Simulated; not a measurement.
# The complex V_N-V_Be in Be3N2 (P6_3/mmc) at charge +1, part 3 of 3

Aim: the structure, spin and electronic states of V_N-V_Be in Be3N2 (P6_3/mmc) with charge +1. The model is a cell of 120 host atoms with 1 N and 1 Be taken out.

Plane-wave PAW DFT, PBEsol; relaxation and single points of a defect supercell at fixed charge in a uniform background.

So far. Step 2 (Relaxation, PBEsol): After 80 cycles the residual stands at 1.9e-4, against 2.6e-4 at cycle 41 and a least value of 1.9e-4. The cap of 80 cycles in the input ended the loop.

### 4. Single point

Level of this step: plane-wave PAW DFT, PBEsol; single point of a charged defect supercell on the structure relaxed with PBEsol.

Defect states can disperse in a cell of this size, so the energy is taken again at a 2×2×2 shifted mesh, on the relaxed structure. This run also reports how far each state near the gap is spread.

The sampling is now a 2×2×2 shifted mesh.

The input, qp1.point/input.yaml:

```yaml
crystal:
  checkpoint: "../qp1.relax_smeared.run"
  host: checkpoint
total_charge: 1
basis:
  ecutwfc: 420
  xc_grid: 2
hamiltonian:
  xc: pbesol
kpoints:
  mp_grid: { grid: [2, 2, 2], shift: [0.5, 0.5, 0.5] }
scf:
  occupations: { method: fermi_dirac, width: 0.01 }
  max_iter: 80
output:
  forces: true
  eigenvalues: true
  charged_corrections:
    epsilon: [4.54, 4.54, 5.47]
    static_epsilon: [11.71, 11.71, 32.82]
    defect_position: [0.5, 0.583333, 0.539123]
  eigenstates: { localisation: true }
  populations: true
checkpoint:
  read: "../qp1.relax_smeared.run"
  write: "../qp1.point.run"
  compress: false
  write_wavefunctions: false
  write_every: 100000
```

Run with:

```
$ dft run input.yaml --threads 4 --pin off --max-ram 7536MiB --backend cpu --events-out ev --progress --plain --runs-dir out
```

Numbers of over 12 decimals in the logs are rounded to 6 here.

Output:

```text
[...]
crystal.checkpoint: the structure is that of <dir>, a `relax` run, at its step 8: its result, under pbesol at a charge of 1 e; 118 atoms read, 0 with a starting moment; crystal.structure_sha256 for this input is
[...]
Crystal: 118 atoms, lattice volume = 812.349 Å³
Basis set: ecut = 420 eV, 15933 PW (Γ), exchange–correlation on 144×144×144 points (8 copies of the dense FFT grid, shifted against one another)
Bands: 306, of which v1, the nominal top of the filled ones, is band 188 counted from 1 (187 counted from 0)
Symmetry: 1 space group operations
[...]
k-points: 4 of 8 (time reversal used)
[...]
Stability of the state it starts from, as read at its close in the unpolarized treatment: not read negative (Ritz values of 1 − χ₀K, real part plus size of imaginary part, from 1.1 to 1.8, by its mixing steps under no symmetry)
[...]
iter 1 solved again at ethr=1.76e-7 eV; its pass at ethr=3.10e-3 eV (dr2=6.63e-4 eV) is discarded
[...]
SCF iter   6: F=-24340.726127 eV  HF=-24340.726127 eV  |F-HF|=3.27e-11  |Δ(HF+E_count)|=   3.59e-9  Δρ=4.59e-7  dr2=2.00e-9  ethr=5.05e-12  ⟨swp⟩=19.2  Hψ=6506  notcnv=0
SCF 1 converged in 6 iterations: F = -24340.726127 eV  dr2 = 2.00e-9
[...]
SCF converged after 6 iterations
Free energy (F): -24340.726127 eV
[...]
Internal energy: -24340.726127 eV  (E = F + TS)
E sigma→0 (E₀):  -24340.726127 eV
Fermi energy:    8.615119 eV
[...]
--- Forces (eV/Å), atoms counted from 1 ---
  atom   1  Be     0.00011688    -0.00325498     0.00376270
  atom   2  Be    -0.00072242    -0.00410593    -0.00023792
  [... 3 atoms left out ...]
  atom   6  Be    -0.00490127    -0.00264623     0.00493649
  [... 35 atoms left out ...]
  atom  42  Be    -0.00609922    -0.00474003     0.00351817
  [... 11 atoms left out ...]
  atom  54  N      0.01185612    -0.00924673    -0.00944746
  [... 39 atoms left out ...]
  atom  94  Be     0.00411059     0.01486640     0.00192522
  [... 4 atoms left out ...]
  atom  99  Be    -0.00518805    -0.00013755     0.00805177
  atom 100  Be    -0.00536589     0.01175043    -0.00358256
  [... 4 atoms left out ...]
  atom 105  Be    -0.01343570     0.00724026     0.00645130
  atom 106  Be    -0.00322527    -0.01255446    -0.00249759
  [... 4 atoms left out ...]
  atom 111  N      0.01006484     0.00741243    -0.01312521
  [... 4 atoms left out ...]
  atom 116  N      0.00712957     0.00082652     0.02199436
  [... 2 atoms left out ...]
  max |Σ_I F_I| component: 8.09e-6 eV/Å
[...]
F Makov-Payne    = n/a  (the rows are of the electrons' constant alone; dft place-levels tells what screens the charge)
[...]
--- Band table (eV) ---
[...]
[... further k-points left out ...]
--- Löwdin populations: 118 sites ---
  site symbol       q [e]
     0     Be      0.5206
     1     Be      0.5201
  [... 3 atoms left out ...]
     5     Be      0.5259
  [... 35 atoms left out ...]
    41     Be      0.5199
  [... 11 atoms left out ...]
    53      N      6.8008
  [... 39 atoms left out ...]
    93     Be      0.5261
  [... 4 atoms left out ...]
    98     Be      0.5177
    99     Be      0.5199
  [... 4 atoms left out ...]
   104     Be      0.5312
   105     Be      0.5133
  [... 4 atoms left out ...]
   110      N      6.8003
  [... 4 atoms left out ...]
   115      N      6.8875
  [... 2 atoms left out ...]
  spilling = 0.048962 (of n_electrons = 376.000000)
```

It took 1.7 min on 4 threads of Arm Neoverse V1, shared host; peak memory 4.6 GiB; 6.7 min of CPU time.

Under PBEsol at a 2×2×2 shifted mesh the largest force component on this structure is 0.03 eV/Å.

States next to the filling edge at the first k-point, on the run's own zero (eigenstates.tsv). The participation number counts the atoms that a state is spread over, of 118; bands count from 0.

```
spin  band  energy (eV)  occupation  participation  largest share on  share
both   182        7.093        2.00           49.3              N116   0.06
both   183        7.162        2.00           48.9              N113   0.06
both   184        7.202        2.00           40.0              N116   0.10
both   185        7.305        2.00           18.4              N116   0.19
both   186        7.394        2.00           13.1              N116   0.24
both   187        7.563        2.00           27.2              N116   0.13
both   188        9.655        0.00           17.7              Be70   0.11
both   189       11.753        0.00           45.9             Be100   0.07
both   190       12.065        0.00           86.4             Be104   0.03
both   191       12.128        0.00           95.4              Be42   0.02
both   192       12.192        0.00           70.0              Be42   0.05
```

Under PBEsol at the first k-point of a 2×2×2 shifted mesh, the highest filled state is spread over 27 of 118 atoms, and the lowest empty one, 2.09 eV above it, is spread over 18 of 118 atoms.

Valence electrons by atom (Löwdin), nearest atoms first, with the excess over far atoms of the same element, which can also hold differences between inequivalent host sites (the log counts sites from 0):

```
 atom  distance from the centre (Å)  electrons  excess
Be100                          2.08      0.520   0.000
 Be42                          2.08      0.520   0.000
Be105                          2.18      0.531   0.011
 N111                          2.30      6.800  -0.021
 N116                          2.30      6.888   0.066
  N54                          2.30      6.801  -0.021
 Be99                          2.47      0.518  -0.002
  Be6                          2.53      0.526   0.006
```

From the caveats of place-levels on the PBEsol run of this state at a 2×2×2 shifted mesh, each cut to its opening words:

- charge +1: the far atoms show a dipole or second moment of the defect's charge, for which the correction takes or leaves out 0.058 eV: further moments aren't read, and [...]

### 5. Results

```
charge                                                                 : +1
total moment                                                           : none, the run has no spin polarisation
energy gained in the first finished relaxation of this state as set up : 6.08 eV, from the randomly displaced start
largest displacement from the ideal sites                              : 0.37 Å
atoms nearest to the centre                                            : Be 2.08, Be 2.08, Be 2.18, N 2.30, N 2.30, N 2.30 Å
correction by place-levels, image charge and alignment (PBEsol)        : -0.16 eV
highest filled state at the first k-point                              : spread over 27 of 118 atoms
lowest empty state at the first k-point                                : 2.09 eV above it, spread over 18 of 118 atoms
```

In words: At charge +1 the cell relaxes by 6.08 eV from its start (a figure that depends in part on that start) in its first finished relaxation; after the last one (PBEsol) atoms stand up to 0.37 Å from the ideal sites; at the first k-point the highest filled state is spread over 27 of 118 atoms and the lowest empty one lies 2.09 eV above it. place-levels (PBEsol) holds charge +1 at 0 μB (lowest) and 2 μB (1.35 eV over the lowest), and puts (+2/+1) at -0.04 eV (with band filling) and (+1/0) at 1.17 eV (no change of the lowest state) above the valence top, with a gap of 3.25 eV. The energy fell by 6.082 eV from the randomly displaced start; against the sites as typed, Be42 ends farthest off, by 0.37 Å, once the mean shift is taken out. Against a neutral run at the same places, place-levels reads the difference in charge as narrow (1.27 Å where it is widest against the cell, wide from 1.47 Å); the carrier so read can be that of either run. Fixed occupations did not converge here, and a width of 0.01 eV did. What this leaves open: PBEsol makes the gap too small and tends to spread out bound carriers.

[Logs are printed without paths, hosts, clocks, repeated set-up lines and the standing remarks that a program may print on its own settings, such as how far it seeks lower states.]

[Hosts, paths, dates, database ids (printed as entryN), source tags and the programs' standing remarks are cut or masked in the printed files.]

[A defect's name tells the site on which it was built; relaxed atoms can leave that site.]

[For some hosts the program warned that the k-mesh of the response run may be too coarse for force constants and the static dielectric constant; such warnings are not shown here.]
